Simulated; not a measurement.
**V_H in MgH2 (Pbcn), charge +1**

Wanted: the geometry of V_H at charge +1 in MgH2 (Pbcn), and the states that it brings. We take a cell of 96 host atoms with 1 H taken out.

Method: plane-wave PAW DFT, r2SCAN; relaxation and single points of a defect supercell at fixed charge in a uniform background.

### Step 1. Set-up

The cell holds 95 atoms: 32 Mg and 63 H. Its edges and angles: a = 8.956 Å, b = 10.803 Å, c = 9.804 Å, α = 90.0°, β = 90.0°, γ = 90.0°. It derives from MgH2 (space group Pbcn). Nearest the centre at fractional (0.636, 0.445, 0.540): Mg62 at 1.91 Å, Mg49 at 1.94 Å, Mg86 at 1.99 Å, H80 at 2.49 Å, H65 at 2.63 Å, H93 at 2.71 Å, H69 at 2.71 Å, H83 at 2.72 Å. The cell carries charge +1.

Known beforehand: the electronic dielectric constant, (4.21, 4.31, 4.31), and the static one, (11.71, 11.32, 11.39), computed on the host (DFPT, PBEsol).

The cell's shortest repeat is 9.0 Å.

### Step 2. Relaxation, r2SCAN

Each atom starts 0.03 Å or so off its site in a random direction. Forces are taken at the zone centre alone. The cell holds 1 electron fewer than the neutral one, with a uniform background that keeps it neutral on the whole.

Input file qp1.relax/input.yaml:

```yaml
crystal:
  lattice:
    - [4.47819636, 0.0, 0.0]
    - [0.0, 5.4013991, 0.0]
    - [0.0, 0.0, 4.90197395]
  atoms:
    - { symbol: Mg, position: [0.5, 0.83404754, 0.75] }
    - { symbol: Mg, position: [0.0, 0.66595246, 0.25] }
    - { symbol: Mg, position: [0.5, 0.16595246, 0.25] }
    - { symbol: Mg, position: [0.0, 0.33404754, 0.75] }
    - { symbol: H, position: [0.72799435, 0.89007645, 0.41977798] }
    - { symbol: H, position: [0.22799435, 0.60992355, 0.58022202] }
    - { symbol: H, position: [0.77200565, 0.60992355, 0.91977798] }
    - { symbol: H, position: [0.27200565, 0.89007645, 0.08022202] }
    - { symbol: H, position: [0.72799435, 0.10992355, 0.91977798] }
    - { symbol: H, position: [0.22799435, 0.39007645, 0.08022202] }
    - { symbol: H, position: [0.77200565, 0.39007645, 0.41977798] }
    - { symbol: H, position: [0.27200565, 0.10992355, 0.58022202] }
  supercell: [2, 2, 2]
  defects: [{ vacancy: 67 }]
total_charge: 1
basis:
  ecutwfc: 500
  xc_grid: 2
hamiltonian:
  xc: r2scan
kpoints:
  mp_grid: { grid: [1, 1, 1] }
scf:
  occupations: { method: fixed }
  max_iter: 100
output:
  forces: true
  charged_corrections:
    epsilon: [4.21, 4.31, 4.31]
    static_epsilon: [11.71, 11.32, 11.39]
relax:
  f_tol: 0.02
  max_steps: 80
  random_displacement: { amplitude: 0.03, seed: 8777 }
checkpoint:
  write: "../qp1.relax.run"
  compress: false
  write_wavefunctions: true
  write_every: 100000
```

On the command line:

```console
$ dft run input.yaml --threads 4 --pin off --max-ram 6594MiB --backend cpu --events-out ev --progress --plain --runs-dir out
```

Numbers of over 12 decimals in the logs are rounded to 6 here.

The program printed:

```text
[... repeated set-up lines and file paths are left out, and long positions are rounded to six places ...]
Engine: dft, aarch64-unknown-linux-gnu
Pseudopotentials: kind: paw
Pseudopotential: Mg, paw, valence charge 10, recommended cutoff 500 eV (meta_gga), Mg.paw
Pseudopotential: H, paw, valence charge 1, recommended cutoff 500 eV (meta_gga), H.paw
Functional definition: r2SCAN
  parameter k0 = 0.174
  parameter k1 = 0.065
  parameter a1 = 4.9479
  exchange = r2scan_x(k0 = k0, k1 = k1, a1 = a1)
  correlation = r2scan_c
Crystal: 95 atoms, lattice volume = 948.572 Å³
Basis set: ecut = 500 eV, 24133 PW (Γ), exchange–correlation on 144×160×144 points (8 copies of the dense FFT grid, shifted against one another)
Bands: 286, of which v1, the nominal top of the filled ones, is band 191 counted from 1 (190 counted from 0)
Symmetry: 1 space group operations
k-points: 1
Non-local potential: Mg, projectors of the file, l = 0: 3, l = 1: 2, l = 2: 1
Non-local potential: H, projectors of the file, l = 0: 2, l = 1: 1
PAW form: soft (Blöchl's): semilocal exchange-correlation on the pseudo side does not see the compensation charge
PAW frozen core: Mg, regenerated for the run's functional (the file was generated under x = pbe(κ = 0.804, μ = 0.219515), c = pbe(β = 0.066725))
PAW one-centre angular grid: Mg, 302 points (default); XC on 224 Gauss nodes
PAW one-centre angular grid: H, 302 points (default); XC on 160 Gauss nodes
Initial density: superposition of atomic densities (neutral atoms scaled as one to the charged cell's electrons: chi_scale 0, normalization atom), corrected by the library's trained network
Initial wavefunctions: pseudopotential atomic-orbital guess
Functional: x = r2scan, c = r2scan; τ floored in thin density (d = 2e-4 eV/Å³)
SCF iter   1: F=—  HF=-62675.556498 eV  |F-HF|=—  |Δ(HF+E_count)|=         —  Δρ=1.28e-2  dr2=1.45e0  dr2_τ=1.39e-1  ethr=1.77e-3  ⟨swp⟩=4.0  Hψ=797  notcnv=0  defer=90
preconditioner: auto → Resta (q_TF=auto, 2.345 Å⁻¹)  ε∞=2.3  [insulator: Δε(μ)=2.579 eV  Ē_g=11.707 eV  n_scr=208 (ndim 8)  ℏωp=13.5 eV  f_vac=0.000  ε∞_Penn≈2.3]
SCF iter   2: F=—  HF=-62675.786367 eV  |F-HF|=—  |Δ(HF+E_count)|=   2.30e-1  Δρ=5.85e-3  dr2=3.35e-1  dr2_τ=4.48e-3  ethr=3.79e-4  ⟨swp⟩=3.0  Hψ=494  notcnv=0  defer=92
SCF iter   3: F=—  HF=-62675.795747 eV  |F-HF|=—  |Δ(HF+E_count)|=   9.38e-3  Δρ=1.18e-3  dr2=1.84e-2  dr2_τ=2.95e-4  ethr=8.78e-5  ⟨swp⟩=4.0  Hψ=364  notcnv=0  defer=93
SCF iter   4: F=—  HF=-62675.806627 eV  |F-HF|=—  |Δ(HF+E_count)|=   1.09e-2  Δρ=2.90e-4  dr2=1.39e-3  dr2_τ=1.60e-5  ethr=4.83e-6  ⟨swp⟩=3.0  Hψ=363  notcnv=0  defer=93
SCF iter   5: F=—  HF=-62675.807954 eV  |F-HF|=—  |Δ(HF+E_count)|=   1.33e-3  Δρ=4.59e-5  dr2=2.99e-5  dr2_τ=7.26e-7  ethr=3.65e-7  ⟨swp⟩=2.0  Hψ=447  notcnv=0  defer=93
SCF iter   6: F=-62675.807985 eV  HF=-62675.807983 eV  |F-HF|=1.81e-6  |Δ(HF+E_count)|=   2.89e-5  Δρ=1.40e-5  dr2=1.98e-6  dr2_τ=2.58e-8  ethr=2.62e-9  ⟨swp⟩=4.0  Hψ=736  notcnv=0
SCF 1 converged in 6 iterations: F = -62675.807985 eV  dr2 = 1.98e-6
  greatest PAW one-centre occupation: 1.000 electrons in one spin orbital (limit 2), on the Mg atom at site 39 (counted from 0), in its partial waves of l = 0
relax step   1: F+E_penalty+E_count = -62675.80798458 eV  Δ(F+E_penalty+E_count) = +0.000e0 eV  max|allowed force component| = 1.403e0 eV/Å  Δτ_max = 0.0000 Å  (6 SCF iters, dr2 threshold 1.00e-5 eV, accepted)
[... the SCF cycles and remarks between the steps are left out from here to the last step ...]
relax step   2: F+E_penalty+E_count = -62676.78082740 eV  Δ(F+E_penalty+E_count) = -9.728e-1 eV  max|allowed force component| = 3.201e-1 eV/Å  Δτ_max = 0.1949 Å  (5 SCF iters, dr2 threshold 1.00e-4 eV, accepted)
relax step   3: F+E_penalty+E_count = -62677.02692729 eV  Δ(F+E_penalty+E_count) = -2.461e-1 eV  max|allowed force component| = 6.058e-2 eV/Å  Δτ_max = 0.1806 Å  (6 SCF iters, dr2 threshold 6.41e-6 eV, accepted)
SCF iter   1: F=—  HF=-62677.028188 eV  |F-HF|=—  |Δ(HF+E_count)|=         —  Δρ=1.15e-3  dr2=9.84e-3  dr2_τ=5.17e-3  ethr=2.00e-5  ⟨swp⟩=6.0  Hψ=468  notcnv=0  defer=93
SCF iter   2: F=—  HF=-62677.032524 eV  |F-HF|=—  |Δ(HF+E_count)|=   4.34e-3  Δρ=6.42e-4  dr2=3.15e-3  dr2_τ=3.42e-5  ethr=2.57e-6  ⟨swp⟩=2.0  Hψ=487  notcnv=0  defer=93
SCF iter   3: F=—  HF=-62677.032205 eV  |F-HF|=—  |Δ(HF+E_count)|=   3.19e-4  Δρ=4.18e-5  dr2=1.51e-5  dr2_τ=1.17e-6  ethr=8.24e-7  ⟨swp⟩=2.0  Hψ=259  notcnv=0  defer=91
SCF iter   4: F=—  HF=-62677.032509 eV  |F-HF|=—  |Δ(HF+E_count)|=   3.04e-4  Δρ=1.41e-5  dr2=2.01e-6  dr2_τ=4.18e-8  ethr=3.96e-9  ⟨swp⟩=2.0  Hψ=385  notcnv=0  defer=91
SCF iter   5: F=—  HF=-62677.032511 eV  |F-HF|=—  |Δ(HF+E_count)|=   1.90e-6  Δρ=4.65e-6  dr2=2.54e-7  dr2_τ=3.22e-9  ethr=5.27e-10  ⟨swp⟩=2.0  Hψ=258  notcnv=0  defer=91
SCF iter   6: F=-62677.032511 eV  HF=-62677.032511 eV  |F-HF|=3.86e-9  |Δ(HF+E_count)|=   1.96e-7  Δρ=8.14e-7  dr2=7.29e-9  dr2_τ=1.12e-10  ethr=2.62e-11  ⟨swp⟩=4.0  Hψ=673  notcnv=0
SCF 4 converged in 6 iterations: F = -62677.032511 eV  dr2 = 7.29e-9
relax step   4: F+E_penalty+E_count = -62677.03251144 eV  Δ(F+E_penalty+E_count) = -5.584e-3 eV  max|allowed force component| = 7.037e-3 eV/Å  Δτ_max = 0.0350 Å  (6 SCF iters, accepted)
NSCF: frozen V_eff on 1 k-points
the band table was solved once a step of the walk had ended and its energy, with any forces and stress, was formed, with the checks that follow a solve (1349 applications of the Hamiltonian). They found nothing against the state; [...]
iter 1 solved again at ethr=1.91e-12 eV; its pass at ethr=3.10e-3 eV (dr2=7.30e-9 eV) is discarded
SCF iter   1: F=—  HF=-62677.032511 eV  |F-HF|=—  |Δ(HF+E_count)|=         —  Δρ=8.13e-7  dr2=7.28e-9  dr2_τ=1.12e-10  ethr=1.91e-12  ⟨swp⟩=2.0  Hψ=795  notcnv=0
SCF iter   2: F=-62677.032511 eV  HF=-62677.032511 eV  |F-HF|=2.23e-9  |Δ(HF+E_count)|=   2.60e-9  Δρ=4.91e-7  dr2=2.85e-9  dr2_τ=3.28e-11  ethr=1.91e-12  ⟨swp⟩=2.0  Hψ=481  notcnv=0
SCF 5 converged in 2 iterations: F = -62677.032511 eV  dr2 = 2.85e-9
NSCF: frozen V_eff on 1 k-points
the band table was solved once a step of the walk had ended and its energy, with any forces and stress, was formed, with the checks that follow a solve (853 applications of the Hamiltonian). They found nothing against the state; [...]
SCF converged after 2 iterations
Free energy (F): -62677.032511 eV
Harris-Foulkes:  -62677.032511 eV  (|F-HF|=2.23e-9)
Internal energy: -62677.032511 eV  (E = F + TS)
E sigma→0 (E₀):  -62677.032511 eV
Fermi energy:    1.930927 eV
--- Per-component energies (eV) ---
  E_band       = -12418.450804
  E_kinetic    = 3317.590255
  E_local      = -54866.759679  (includes V_loc(G=0)·N_el)
  E_nonlocal   = 3147.294155
  E_hartree    = 19687.785944
  E_xc         = -1462.027805
  E_vxc        = -2076.396527  (∫ρ·V_xc dr)
  E_paw        = -9512.841697  (= ΣΔE_a)
  E_vpaw       = -1428.567452  (= ΣTr[D̂ρ^β])
  E_aug_tail   = -0.029123  (compensation charges beyond the density's cutoff)
  E_vtau       = 112.845971  (kinetic-family band-sum trace: ∫τ·v_τ [+ j·A + Jᵃ·Aᵃ] dr)
  E_ewald      = -22987.205901
  E_core_change = -0.838661  (= ΣΔE_core)
  E_smearing   = -0.000000  (= −TS)
  E_closure    = -0.000000  (closes the sum)
  E_deformation_potential = 10.280187  (in the stress; not in F)
  Σ components = -62677.032511   (vs F -62677.032511, Δ=0.00e0)
--- Forces (eV/Å), atoms counted from 1 ---
  atom   1  Mg     0.00127918    -0.00258670    -0.00177104
  atom   2  Mg    -0.00299031    -0.00222515     0.00229023
  [... 46 atoms left out ...]
  atom  49  Mg    -0.00018277    -0.00603122    -0.00653963
  [... 5 atoms left out ...]
  atom  55  H      0.00280971     0.00144152     0.00272524
  [... 6 atoms left out ...]
  atom  62  Mg     0.00106325    -0.00152872    -0.00076396
  [... 2 atoms left out ...]
  atom  65  H     -0.00040768    -0.00151740    -0.00330129
  [... 3 atoms left out ...]
  atom  69  H     -0.00110959    -0.00249545     0.00186867
  [... 10 atoms left out ...]
  atom  80  H      0.00302987    -0.00152302     0.00069463
  [... 2 atoms left out ...]
  atom  83  H     -0.00137931    -0.00076573    -0.00131820
  [... 2 atoms left out ...]
  atom  86  Mg    -0.00223335     0.00479521     0.00703992
  [... 6 atoms left out ...]
  atom  93  H     -0.00204635    -0.00189281     0.00109219
  [... 1 atom left out ...]
  atom  95  H      0.00122885     0.00096665    -0.00004412
  max |Σ_I F_I| component: 6.91e-4 eV/Å
--- Charged-cell corrections in eV (Makov–Payne, q = +1.000 e, ε = [11.710, 11.320, 11.390]) ---
  F (periodic)     = -62677.032511  (uncorrected; the corrections below are reported, never added to it)
  E_corr1          = +0.179287  (monopole, q²α_M/2ε̄L, of the cell on which ε is isotropic)
  F Makov-Payne    = -62676.853224  (F + E_corr1; no measured alignment; for a localised charge, not one spread in a band: unchecked)
  no potential alignment in this run, which stands beside a crystal: run the host's input off dft write-host-input, and read the two finished runs by dft place-levels (neither reads a slab, a wire or a sheet, whose cell leaves a vacuum)
--- Band table (eV) ---
  k-point 0: bands = ["-74.8315", "-74.7910", "-74.7806", "-74.5353", [... 278 left out ...] "14.0695", "14.0857", "14.1359", "14.2045"]
--- Relaxed structure (4 steps of the walk, 4 accepted, 0 SCFs on fresh bases) ---
  F+E_penalty+E_count = -62677.03251144 eV   max|allowed force component| = 7.037e-3 eV/Å
  atoms:
    - { symbol: Mg, position: [0.249432, 0.417923, 0.374244] }
    - { symbol: Mg, position: [0.005080, 0.330476, 0.119411] }
    [... 46 atoms left out ...]
    - { symbol: Mg, position: [0.770575, 0.413886, 0.351196] }
    [... 5 atoms left out ...]
    - { symbol: H, position: [0.883665, 0.305721, 0.458262] }
    [... 6 atoms left out ...]
    - { symbol: Mg, position: [0.473509, 0.313476, 0.637207] }
    [... 2 atoms left out ...]
    - { symbol: H, position: [0.847714, 0.442271, 0.695239] }
    [... 3 atoms left out ...]
    - { symbol: H, position: [0.612050, 0.202015, 0.544809] }
    [... 10 atoms left out ...]
    - { symbol: H, position: [0.852959, 0.551002, 0.461368] }
    [... 2 atoms left out ...]
    - { symbol: H, position: [0.641777, 0.552052, 0.288584] }
    [... 2 atoms left out ...]
    - { symbol: Mg, position: [0.762533, 0.602251, 0.633161] }
    [... 6 atoms left out ...]
    - { symbol: H, position: [0.611404, 0.688119, 0.541833] }
    [... 1 atom left out ...]
    - { symbol: H, position: [0.633363, 0.555310, 0.782529] }
```

Elapsed: 58 s, on 4 threads of Arm Neoverse V1, shared host; peak memory 1.5 GiB.

Step by step:

| step | energy less that of the first step (eV) | largest force component (eV/Å) |
| --- | --- | --- |
| 1 | 0.0000 | 1.4032 |
| 2 | -0.9728 | 0.3201 |
| 3 | -1.2189 | 0.0606 |
| 4 | -1.2245 | 0.0070 |

The atoms that moved most (Å, from the sites as typed, ahead of the random displacement):

| atom | dx | dy | dz | length |
| --- | --- | --- | --- | --- |
| Mg62 | -0.237 | -0.211 | 0.118 | 0.339 |
| Mg49 | 0.184 | -0.035 | -0.235 | 0.301 |
| Mg86 | 0.112 | 0.207 | 0.079 | 0.249 |
| H65 | -0.146 | -0.031 | -0.145 | 0.208 |
| H53 | 0.089 | 0.048 | -0.147 | 0.178 |
| H23 | -0.071 | -0.130 | 0.091 | 0.174 |
| H94 | 0.087 | 0.067 | 0.061 | 0.125 |
| H80 | -0.099 | -0.044 | 0.013 | 0.109 |

The largest force component ends at 0.0070 eV/Å, within the tolerance of 0.02 eV/Å. The energy fell by 1.22 eV, counted from the randomly displaced start.

Neighbours of the ideal centre at the end:

| atom | distance (Å) |
| --- | --- |
| Mg49 | 2.235 |
| Mg86 | 2.236 |
| Mg62 | 2.246 |
| H80 | 2.384 |
| H65 | 2.431 |
| H69 | 2.634 |
| H93 | 2.635 |
| H95 | 2.659 |

(Continued in part 2 of 2.)

[Logs are printed without paths, hosts, clocks, repeated set-up lines and the standing remarks that a program may print on its own settings, such as how far it seeks lower states.]

[Hosts, paths, dates, database ids (printed as entryN), source tags and the programs' standing remarks are cut or masked in the printed files.]

[A defect's name tells the site on which it was built; relaxed atoms can leave that site.]

[For some hosts the program warned that the k-mesh of the response run may be too coarse for force constants and the static dielectric constant; such warnings are not shown here.]
